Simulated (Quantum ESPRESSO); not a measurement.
# Collinear magnetic orders of CaFe2As2 with Quantum ESPRESSO

Wanted: the moments of CaFe2As2 and the energy of each order that was tried.

Program: Quantum ESPRESSO 7.5. Level of theory: LDA; plane waves with GBRV 1.5 LDA potentials, no spin-orbit coupling. Results are calculated unless marked as measured.

**Measured values to reproduce.**

For CaFe2As2, orthorhombic, antiferromagnetic (earlier neutron work quoted by the paper), “Low energy spin dynamics in the antiferromagnetic phase of CaFe2As2” (2009, arxiv:0902.4492) quotes earlier work: moment (ordered moment per Fe) about 0.8 μB [Literature neutron value, given elsewhere in the paper as roughly 0.8; measured on …].

### Step 1. The structure

It takes space group Fmmm (No. 69, orthorhombic). The conventional cell has a = 5.488 Å, b = 5.495 Å, c = 11.802 Å, α = 90.00°, β = 90.00°, γ = 90.00°. Nearest to Ca lie 8 As at 3.11 Å. Nearest to Fe lie 4 As at 2.45 Å. Nearest to As lie 4 Fe at 2.45 Å and 1 As at 2.92 Å and 4 Ca at 3.11 Å. Farther neighbours are not listed.

The cell comes from Materials Project 2023-11-01, a database of computed structures, and need not be the stable phase.

### Step 2. Run 1, typed as ferro ++

The signs are those of the starting moments on the seeded atoms, the atoms that are given a moment.

pw.in reads:

```
&CONTROL
  calculation = 'scf'
  prefix = 'pwscf'
  outdir = './tmp'
  pseudo_dir = './pseudo'
  disk_io = 'nowf'
/
&SYSTEM
  ibrav = 0
  celldm(1) = 8
  nat = 5
  ntyp = 3
  ecutwfc = 40
  ecutrho = 280
  nbnd = 38
  occupations = 'smearing'
  smearing = 'fd'
  degauss = 0.00734986
  nspin = 2
  starting_magnetization(1) = 0
  starting_magnetization(2) = 0.175
  starting_magnetization(3) = 0
/
&ELECTRONS
  conv_thr = 1d-08
  electron_maxstep = 150
  mixing_beta = 0.3
/
ATOMIC_SPECIES
Ca     40.0780 ca_lda_v1.uspp.F.UPF
Fe     55.8450 fe_lda_v1.5.uspp.F.UPF
As     74.9216 as_lda_v1.uspp.F.UPF
CELL_PARAMETERS alat
   0.0000000000000    0.6490273196269    1.3939550397328
   0.6481762581285    0.0000000000000    1.3939550397328
   0.6481762581285    0.6490273196269    0.0000000000000
ATOMIC_POSITIONS crystal
Ca      0.5000000000    0.5000000000    0.5000000000
Fe      0.2500000000    0.2500000000    0.2500000000
Fe      0.7500000000    0.7500000000    0.7500000000
As      0.8762355000    0.8762355000    0.1237645000
As      0.1237645000    0.1237645000    0.8762355000
K_POINTS automatic
8 8 8 0 0 0
```

Run with:

```
$ OMP_NUM_THREADS=1 mpirun -n 4 pw.x -nk 4 -in pw.in > pw.out
```

The log of the run:

```text
Program PWSCF v.7.5 starts

     Message from routine setup:
     using ibrav=0 with symmetry is DISCOURAGED, use correct ibrav instead

     K-points division:     npool     =       4
     Subspace diagonalization in iterative solution of the eigenvalue problem:

     G-vector sticks info
     --------------------
     sticks:   dense  smooth     PW     G-vecs:    dense   smooth      PW
     Sum        1913    1093    347                47515    20557    3621

     Using Slab Decomposition

     bravais-lattice index     =            0
     lattice parameter (alat)  =       8.0000  a.u.
     unit-cell volume          =     600.4887 (a.u.)^3
     number of atoms/cell      =            5
     number of atomic types    =            3
     number of electrons       =        52.00
     number of Kohn-Sham states=           38
     kinetic-energy cutoff     =      40.0000  Ry
     charge density cutoff     =     280.0000  Ry
     scf convergence threshold =      1.0E-08
     mixing beta               =       0.3000
     number of iterations used =            8  plain     mixing
     Exchange-correlation= SLA  PZ   NOGX NOGC
                           (   1   1   0   0   0   0   0)

     celldm(1)=   8.000000  celldm(2)=   0.000000  celldm(3)=   0.000000
     celldm(4)=   0.000000  celldm(5)=   0.000000  celldm(6)=   0.000000

     crystal axes: (cart. coord. in units of alat)
               a(1) = (   0.000000   0.649027   1.393955 )
               a(2) = (   0.648176   0.000000   1.393955 )
               a(3) = (   0.648176   0.649027   0.000000 )

     reciprocal axes: (cart. coord. in units 2 pi/alat)
               b(1) = ( -0.771395  0.770384  0.358692 )
               b(2) = (  0.771395 -0.770384  0.358692 )
               b(3) = (  0.771395  0.770384 -0.358692 )

     PseudoPot. # 1 for Ca read from file:
     ca_lda_v1.uspp.F.UPF
     Pseudo is Ultrasoft + core correction, Zval = 10.0
     Generated by new atomic code, or converted to UPF format
     Using radial grid of  845 points,  6 beta functions with:
                l(1) =   0
                l(2) =   0
                l(3) =   1
                l(4) =   1
                l(5) =   2
                l(6) =   2
     Q(r) pseudized with  8 coefficients,  rinner =    1.500   1.500   1.500
                                                       1.500   1.500

     PseudoPot. # 2 for Fe read from file:
     fe_lda_v1.5.uspp.F.UPF
     Pseudo is Ultrasoft + core correction, Zval = 16.0
     Generated by new atomic code, or converted to UPF format
     Using radial grid of  861 points,  6 beta functions with:
                l(1) =   0
                l(2) =   0
                l(3) =   1
                l(4) =   1
                l(5) =   2
                l(6) =   2
     Q(r) pseudized with  8 coefficients,  rinner =    1.000   1.000   1.000
                                                       1.000   1.000

     PseudoPot. # 3 for As read from file:
     as_lda_v1.uspp.F.UPF
     Pseudo is Ultrasoft + core correction, Zval =  5.0
     Generated by new atomic code, or converted to UPF format
     Using radial grid of  875 points,  6 beta functions with:
                l(1) =   0
                l(2) =   0
                l(3) =   1
                l(4) =   1
                l(5) =   2
                l(6) =   2
     Q(r) pseudized with  8 coefficients,  rinner =    1.300   1.300   1.300
                                                       1.300   1.300

     atomic species   valence    mass     pseudopotential
     Ca               10.00    40.07800     Ca( 1.00)
     Fe               16.00    55.84500     Fe( 1.00)
     As                5.00    74.92160     As( 1.00)

     Starting magnetic structure
     atomic species   magnetization
     Ca              0.000
     Fe              0.175
     As              0.000

      8 Sym. Ops., with inversion, found

   Cartesian axes

     site n.     atom                  positions (alat units)
         1        Ca     tau(   1) = (   0.6481763   0.6490273   1.3939550  )
         2        Fe     tau(   2) = (   0.3240881   0.3245137   0.6969775  )
         3        Fe     tau(   3) = (   0.9722644   0.9735410   2.0909326  )
         4        As     tau(   4) = (   0.6481763   0.6490273   2.4428658  )
         5        As     tau(   5) = (   0.6481763   0.6490273   0.3450443  )

     number of k points=    95  Fermi-Dirac smearing, width (Ry)=  0.0073
                       cart. coord. in units 2pi/alat
        k(    1) = (   0.0000000   0.0000000   0.0000000), wk =   0.0019531
        k(    2) = (   0.0964244   0.0962979  -0.0448365), wk =   0.0156250
        k(    3) = (   0.1928488   0.1925959  -0.0896729), wk =   0.0156250
        k(    4) = (   0.2892732   0.2888938  -0.1345094), wk =   0.0156250
        k(    5) = (  -0.3856976  -0.3851918   0.1793458), wk =   0.0078125
        [... 90 further k-points ...]

     Dense  grid:    47515 G-vectors     FFT dimensions: (  72,  72,  40)

     Smooth grid:    20557 G-vectors     FFT dimensions: (  50,  50,  30)

     Check: negative core charge=   -0.000018
     Generating pointlists ...
     new r_m :   0.3029 (alat units)  2.4232 (a.u.) for type    1
     new r_m :   0.2385 (alat units)  1.9077 (a.u.) for type    2
     new r_m :   0.2385 (alat units)  1.9077 (a.u.) for type    3

     Initial potential from superposition of free atoms

     starting charge      49.9948, renormalised to      52.0000
     Starting wfcs are   44 randomized atomic wfcs

     Self-consistent Calculation

     iteration #  1     ecut=    40.00 Ry     beta= 0.30
     Davidson diagonalization with overlap
     ethr =  1.00E-02,  avg # of iterations =  3.0

     total energy              =    -655.10345727 Ry
     estimated scf accuracy    <       1.34787862 Ry

     total magnetization       =     3.74 Bohr mag/cell
     absolute magnetization    =     4.03 Bohr mag/cell

     iteration #  2     ecut=    40.00 Ry     beta= 0.30
     Davidson diagonalization with overlap
     ethr =  2.59E-03,  avg # of iterations =  2.1

     total energy              =    -655.08168355 Ry
     estimated scf accuracy    <       1.48535820 Ry

     total magnetization       =     4.99 Bohr mag/cell
     absolute magnetization    =     5.23 Bohr mag/cell

     iteration #  3     ecut=    40.00 Ry     beta= 0.30
     Davidson diagonalization with overlap
     ethr =  2.59E-03,  avg # of iterations =  2.0

     total energy              =    -655.26299382 Ry
     estimated scf accuracy    <       0.47414351 Ry

     total magnetization       =     3.80 Bohr mag/cell
     absolute magnetization    =     4.12 Bohr mag/cell

     [... further iterations left out ...]

     iteration # 10     ecut=    40.00 Ry     beta= 0.30
     Davidson diagonalization with overlap
     ethr =  9.19E-09,  avg # of iterations =  4.2

     total energy              =    -655.30513766 Ry
     estimated scf accuracy    <       0.00000034 Ry

     total magnetization       =     4.57 Bohr mag/cell
     absolute magnetization    =     4.86 Bohr mag/cell

     iteration # 11     ecut=    40.00 Ry     beta= 0.30
     Davidson diagonalization with overlap
     ethr =  6.51E-10,  avg # of iterations =  3.5

     total energy              =    -655.30513779 Ry
     estimated scf accuracy    <       0.00000006 Ry

     total magnetization       =     4.57 Bohr mag/cell
     absolute magnetization    =     4.86 Bohr mag/cell

     iteration # 12     ecut=    40.00 Ry     beta= 0.30
     Davidson diagonalization with overlap
     ethr =  1.16E-10,  avg # of iterations =  2.6

     total energy              =    -655.30513781 Ry
     estimated scf accuracy    <       0.00000003 Ry

     total magnetization       =     4.57 Bohr mag/cell
     absolute magnetization    =     4.86 Bohr mag/cell

     iteration # 13     ecut=    40.00 Ry     beta= 0.30
     Davidson diagonalization with overlap
     ethr =  5.16E-11,  avg # of iterations =  2.0

     Magnetic moment per site  (integrated on atomic sphere of radius R)
     atom   1 (R=0.303)  charge=  8.5041  magn=  0.0345
     atom   2 (R=0.238)  charge= 14.3195  magn=  2.2170
     atom   3 (R=0.238)  charge= 14.3195  magn=  2.2170
     atom   4 (R=0.238)  charge=  2.7386  magn= -0.0226
     atom   5 (R=0.238)  charge=  2.7386  magn= -0.0226

     End of self-consistent calculation

     Number of k-points >= 100: set verbosity='high' to print the bands.

     the Fermi energy is    10.7086 ev

!    total energy              =    -655.30513782 Ry
     estimated scf accuracy    <          8.0E-09 Ry
     smearing contrib. (-TS)   =      -0.01206237 Ry
     internal energy E=F+TS    =    -655.29307545 Ry

     The total energy is F=E-TS. E is the sum of the following terms:
     one-electron contribution =    -440.56226603 Ry
     hartree contribution      =     239.95439074 Ry
     xc contribution           =    -131.78634844 Ry
     ewald contribution        =    -322.89885172 Ry

     total magnetization       =     4.58 Bohr mag/cell
     absolute magnetization    =     4.87 Bohr mag/cell

     convergence has been achieved in  13 iterations

=------------------------------------------------------------------------------=
   JOB DONE.
=------------------------------------------------------------------------------=
```

Elapsed: 51 s, on 4 MPI ranks of AMD EPYC 9R45, shared host; peak memory 0.8 GiB.

Spin moment in the atom's sphere by atom:

```csv
atom,spin moment in the atom's sphere (μB)
Ca1,0.03
Fe2,2.22
Fe3,2.22
As4,-0.02
As5,-0.02
```

Numbers from this step:

* smearing term TS: 0.1641 eV
* magnetization: 4.575 μB
* absolute magnetization: 4.865 μB
* final state: ferromagnetic

### Step 3. Run 2, typed as antiferro q=(0,1/2,1/2) +−−+

This order needs a doubled cell of 10 atoms. The wavevector q is in fractions of the reciprocal vectors of the crystal's primitive cell, as the cells of these inputs are built from it; moments change sign between cells as cos(2π q·R).

pw.in reads:

```
&CONTROL
  calculation = 'scf'
  prefix = 'pwscf'
  outdir = './tmp'
  pseudo_dir = './pseudo'
  disk_io = 'nowf'
/
&SYSTEM
  ibrav = 0
  celldm(1) = 8
  nat = 10
  ntyp = 4
  ecutwfc = 40
  ecutrho = 280
  nbnd = 67
  occupations = 'smearing'
  smearing = 'fd'
  degauss = 0.00734986
  nspin = 2
  starting_magnetization(1) = 0
  starting_magnetization(2) = 0.175
  starting_magnetization(3) = -0.175
  starting_magnetization(4) = 0
/
&ELECTRONS
  conv_thr = 2d-08
  electron_maxstep = 150
  mixing_beta = 0.3
/
ATOMIC_SPECIES
Ca     40.0780 ca_lda_v1.uspp.F.UPF
Fe1    55.8450 fe_lda_v1.5.uspp.F.UPF
Fe2    55.8450 fe_lda_v1.5.uspp.F.UPF
As     74.9216 as_lda_v1.uspp.F.UPF
CELL_PARAMETERS alat
   0.0000000000000    0.6490273196269    1.3939550397328
   1.2963525162571    0.0000000000000    2.7879100794657
   1.2963525162571    0.6490273196269    1.3939550397328
ATOMIC_POSITIONS crystal
Ca      0.5000000000    0.0000000000    0.5000000000
Ca      0.5000000000    0.5000000000    0.5000000000
Fe1     0.2500000000    0.0000000000    0.2500000000
Fe2     0.2500000000    0.5000000000    0.2500000000
Fe2     0.7500000000    0.0000000000    0.7500000000
Fe1     0.7500000000    0.5000000000    0.7500000000
As      0.8762355000    0.3762355000    0.1237645000
As      0.8762355000    0.8762355000    0.1237645000
As      0.1237645000    0.6237645000    0.8762355000
As      0.1237645000    0.1237645000    0.8762355000
K_POINTS automatic
8 4 8 0 0 0
```

The log of the run:

```text
[banner, memory and clock lines left out]
Program PWSCF v.7.5 starts

     Message from routine setup:
     using ibrav=0 with symmetry is DISCOURAGED, use correct ibrav instead

     bravais-lattice index     =            0
     lattice parameter (alat)  =       8.0000  a.u.
     unit-cell volume          =    1200.9773 (a.u.)^3
     number of atoms/cell      =           10
     number of atomic types    =            4
     number of electrons       =       104.00
     number of Kohn-Sham states=           67
     kinetic-energy cutoff     =      40.0000  Ry
     charge density cutoff     =     280.0000  Ry
     scf convergence threshold =      2.0E-08
     mixing beta               =       0.3000
     number of iterations used =            8  plain     mixing
     Exchange-correlation= SLA  PZ   NOGX NOGC
                           (   1   1   0   0   0   0   0)

     celldm(1)=   8.000000  celldm(2)=   0.000000  celldm(3)=   0.000000
     celldm(4)=   0.000000  celldm(5)=   0.000000  celldm(6)=   0.000000

     crystal axes: (cart. coord. in units of alat)
               a(1) = (   0.000000   0.649027   1.393955 )
               a(2) = (   1.296353   0.000000   2.787910 )
               a(3) = (   1.296353   0.649027   1.393955 )

     reciprocal axes: (cart. coord. in units 2 pi/alat)
               b(1) = ( -0.771395  0.770384  0.358692 )
               b(2) = ( -0.000000 -0.770384  0.358692 )
               b(3) = (  0.771395  0.770384 -0.358692 )

     PseudoPot. # 1 for Ca read from file:
     ca_lda_v1.uspp.F.UPF
     Pseudo is Ultrasoft + core correction, Zval = 10.0

     PseudoPot. # 2 for Fe read from file:
     fe_lda_v1.5.uspp.F.UPF
     Pseudo is Ultrasoft + core correction, Zval = 16.0

     PseudoPot. # 3 for Fe read from file:
     fe_lda_v1.5.uspp.F.UPF
     Pseudo is Ultrasoft + core correction, Zval = 16.0

     PseudoPot. # 4 for As read from file:
     as_lda_v1.uspp.F.UPF
     Pseudo is Ultrasoft + core correction, Zval =  5.0

     atomic species   valence    mass     pseudopotential
     Ca               10.00    40.07800     Ca( 1.00)
     Fe1              16.00    55.84500     Fe( 1.00)
     Fe2              16.00    55.84500     Fe( 1.00)
     As                5.00    74.92160     As( 1.00)

     Starting magnetic structure
     atomic species   magnetization
     Ca              0.000
     Fe1             0.175
     Fe2            -0.175
     As              0.000

      8 Sym. Ops., with inversion, found ( 4 have fractional translation)

   Cartesian axes

     site n.     atom                  positions (alat units)
         1        Ca     tau(   1) = (   0.6481763   0.6490273   1.3939550  )
         2        Ca     tau(   2) = (   1.2963525   0.6490273   2.7879101  )
         3        Fe1    tau(   3) = (   0.3240881   0.3245137   0.6969775  )
         4        Fe2    tau(   4) = (   0.9722644   0.3245137   2.0909326  )
         5        Fe2    tau(   5) = (   0.9722644   0.9735410   2.0909326  )
         6        Fe1    tau(   6) = (   1.6204406   0.9735410   3.4848876  )
         7        As     tau(   7) = (   0.6481763   0.6490273   2.4428658  )
         8        As     tau(   8) = (   1.2963525   0.6490273   3.8368208  )
         9        As     tau(   9) = (   1.9445288   0.6490273   3.1329544  )
        10        As     tau(  10) = (   1.2963525   0.6490273   1.7389993  )

     number of k points=    55  Fermi-Dirac smearing, width (Ry)=  0.0073
                       cart. coord. in units 2pi/alat
        k(    1) = (   0.0000000   0.0000000   0.0000000), wk =   0.0039062
        k(    2) = (   0.0964244   0.0962979  -0.0448365), wk =   0.0312500
        k(    3) = (   0.1928488   0.1925959  -0.0896729), wk =   0.0312500
        k(    4) = (   0.2892732   0.2888938  -0.1345094), wk =   0.0312500
        k(    5) = (  -0.3856976  -0.3851918   0.1793458), wk =   0.0078125
        [... 50 further k-points ...]

     Dense  grid:    94967 G-vectors     FFT dimensions: (  72, 144,  90)

     Smooth grid:    41097 G-vectors     FFT dimensions: (  50, 100,  72)

     Check: negative core charge=   -0.000018
     Generating pointlists ...
     new r_m :   0.3029 (alat units)  2.4232 (a.u.) for type    1
     new r_m :   0.2385 (alat units)  1.9077 (a.u.) for type    2
     new r_m :   0.2385 (alat units)  1.9077 (a.u.) for type    3
     new r_m :   0.2385 (alat units)  1.9077 (a.u.) for type    4

     Initial potential from superposition of free atoms

     starting charge      99.9897, renormalised to     104.0000
     Starting wfcs are   88 randomized atomic wfcs

     Self-consistent Calculation

     iteration #  1     ecut=    40.00 Ry     beta= 0.30
     Davidson diagonalization with overlap
     ethr =  1.00E-02,  avg # of iterations =  2.4

     total energy              =   -1310.22108901 Ry
     estimated scf accuracy    <       2.74809348 Ry

     total magnetization       =    -0.00 Bohr mag/cell
     absolute magnetization    =     8.05 Bohr mag/cell

     iteration #  2     ecut=    40.00 Ry     beta= 0.30
     Davidson diagonalization with overlap
     ethr =  2.64E-03,  avg # of iterations =  2.2

     total energy              =   -1310.18533014 Ry
     estimated scf accuracy    <       3.06652219 Ry

     total magnetization       =     0.00 Bohr mag/cell
     absolute magnetization    =    10.35 Bohr mag/cell

     [... further iterations left out ...]

     iteration # 17     ecut=    40.00 Ry     beta= 0.30
     Davidson diagonalization with overlap
     ethr =  6.22E-11,  avg # of iterations =  2.0

     total energy              =   -1310.62970596 Ry
     estimated scf accuracy    <       0.00000005 Ry

     total magnetization       =     0.00 Bohr mag/cell
     absolute magnetization    =     8.84 Bohr mag/cell

     iteration # 18     ecut=    40.00 Ry     beta= 0.30
     Davidson diagonalization with overlap
     ethr =  4.69E-11,  avg # of iterations =  2.0

     Magnetic moment per site  (integrated on atomic sphere of radius R)
     atom   1 (R=0.303)  charge=  8.4937  magn=  0.0000
     atom   2 (R=0.303)  charge=  8.4937  magn=  0.0000
     atom   3 (R=0.238)  charge= 14.3279  magn=  2.0036
     atom   4 (R=0.238)  charge= 14.3279  magn= -2.0036
     atom   5 (R=0.238)  charge= 14.3279  magn= -2.0036
     atom   6 (R=0.238)  charge= 14.3279  magn=  2.0036
     atom   7 (R=0.238)  charge=  2.7431  magn= -0.0000
     atom   8 (R=0.238)  charge=  2.7431  magn=  0.0000
     atom   9 (R=0.238)  charge=  2.7431  magn=  0.0000
     atom  10 (R=0.238)  charge=  2.7431  magn= -0.0000

     End of self-consistent calculation

     Number of k-points >= 100: set verbosity='high' to print the bands.

     the Fermi energy is    10.7027 ev

!    total energy              =   -1310.62970596 Ry
     estimated scf accuracy    <          3.3E-09 Ry
     smearing contrib. (-TS)   =      -0.01872684 Ry
     internal energy E=F+TS    =   -1310.61097912 Ry

     The total energy is F=E-TS. E is the sum of the following terms:
     one-electron contribution =    -881.58294587 Ry
     hartree contribution      =     480.27940550 Ry
     xc contribution           =    -263.50973531 Ry
     ewald contribution        =    -645.79770344 Ry

     total magnetization       =    -0.00 Bohr mag/cell
     absolute magnetization    =     8.84 Bohr mag/cell

     convergence has been achieved in  18 iterations
```

Wall time 5.1 min (4 MPI ranks); peak memory 1.7 GiB; 20 min of CPU time.

Spin moment in the atom's sphere by atom:

```csv
atom,spin moment in the atom's sphere (μB)
Ca1,0.00
Ca2,0.00
Fe3,2.00
Fe4,-2.00
Fe5,-2.00
Fe6,2.00
As7,0.00
As8,0.00
As9,0.00
As10,0.00
```

This step gave:

- smearing term TS: 0.2548 eV
- magnetization: 0 μB
- absolute magnetization: 8.836 μB
- final state: antiferromagnetic

(Continued in part 2 of 2.)

[Logs and program files are shortened in this print: banners, set-up blocks, solver, clock and traceback lines can be left out without a mark of their own.]

[Logs are printed without paths, hosts, clocks, repeated set-up lines and the standing remarks that a program may print on its own settings, such as how far it seeks lower states.]

[Hosts, paths, dates, database ids (printed as entryN), source tags and the programs' standing remarks are cut or masked in the printed files.]

[Where a cell is said to come from a database of computed structures, the database is the Materials Project.]
